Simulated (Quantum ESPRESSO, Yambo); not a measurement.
Diamond (Fd-3m, 2 atoms a cell), treated twice.

Symmetry: Fd-3m, No. 227, cubic system. The conventional cell has a = 3.567 Å, b = 3.567 Å, c = 3.567 Å, α = 90.00°, β = 90.00°, γ = 90.00°. Nearest to C lie 4 C at 1.54 Å.

```xyz
2
Lattice="0.0000 1.7834 1.7834 1.7834 0.0000 1.7834 1.7834 1.7834 0.0000" Properties=species:S:1:pos:R:3 pbc="T T T"
C     0.0000    0.0000    0.0000
C     0.8917    0.8917    0.8917
```

The cell and positions come from the Crystallography Open Database and are kept as given unless a step says otherwise.

The first (Yambo, G0W0 on PBE, norm-conserving files, 10×10×10 mesh, 58 bands, screening to 231.3 eV, Godby-Needs plasmon pole) moved the gap on the mesh from 4.23 eV to 5.47 eV.

What gap does the second give (Yambo, G0W0 on PBE, norm-conserving files, 10×10×10 mesh, 137 bands, screening to 353.7 eV, Godby-Needs plasmon pole)?

5.52 eV, that is +0.05 eV from the first. More bands and a higher cutoff deepen the correlation part, unequally for the two edges.

In the G0W0 run levels were corrected at 2 k points alone, so a gap called «on the mesh» is the least over those, and an edge elsewhere would be missed.

Wall times in the study that this comes from, which may hold more runs than are used here (PBE, C, 2 atoms, k-mesh 10×10×10, cutoff 74 Ry), all on 8 MPI ranks of Intel Xeon 6975P-C (Granite Rapids), shared host:

| program | run | bands | wall time |
| --- | --- | --- | --- |
| Quantum ESPRESSO's pw.x | SCF | – | 2.4 s |
| Quantum ESPRESSO's pw.x | states at fixed density | 137 | 9.3 s |

Each time is that of one step. Some steps read the files of earlier runs, which need not all be listed here.

[Paths, hosts, dates, memory and timing lines, banners, echoed tables and standing remarks are left out of the program output.]

[Logs are printed without paths, hosts, clocks, repeated set-up lines and the standing remarks that a program may print on its own settings, such as how far it seeks lower states.]

[Runs of the session that timed out or met a known fault of the program may be left out.]

[Hosts, paths, dates, database ids (printed as entryN), source tags and the programs' standing remarks are cut or masked in the printed files.]

[This study's Quantum ESPRESSO runs used version 7.5.]
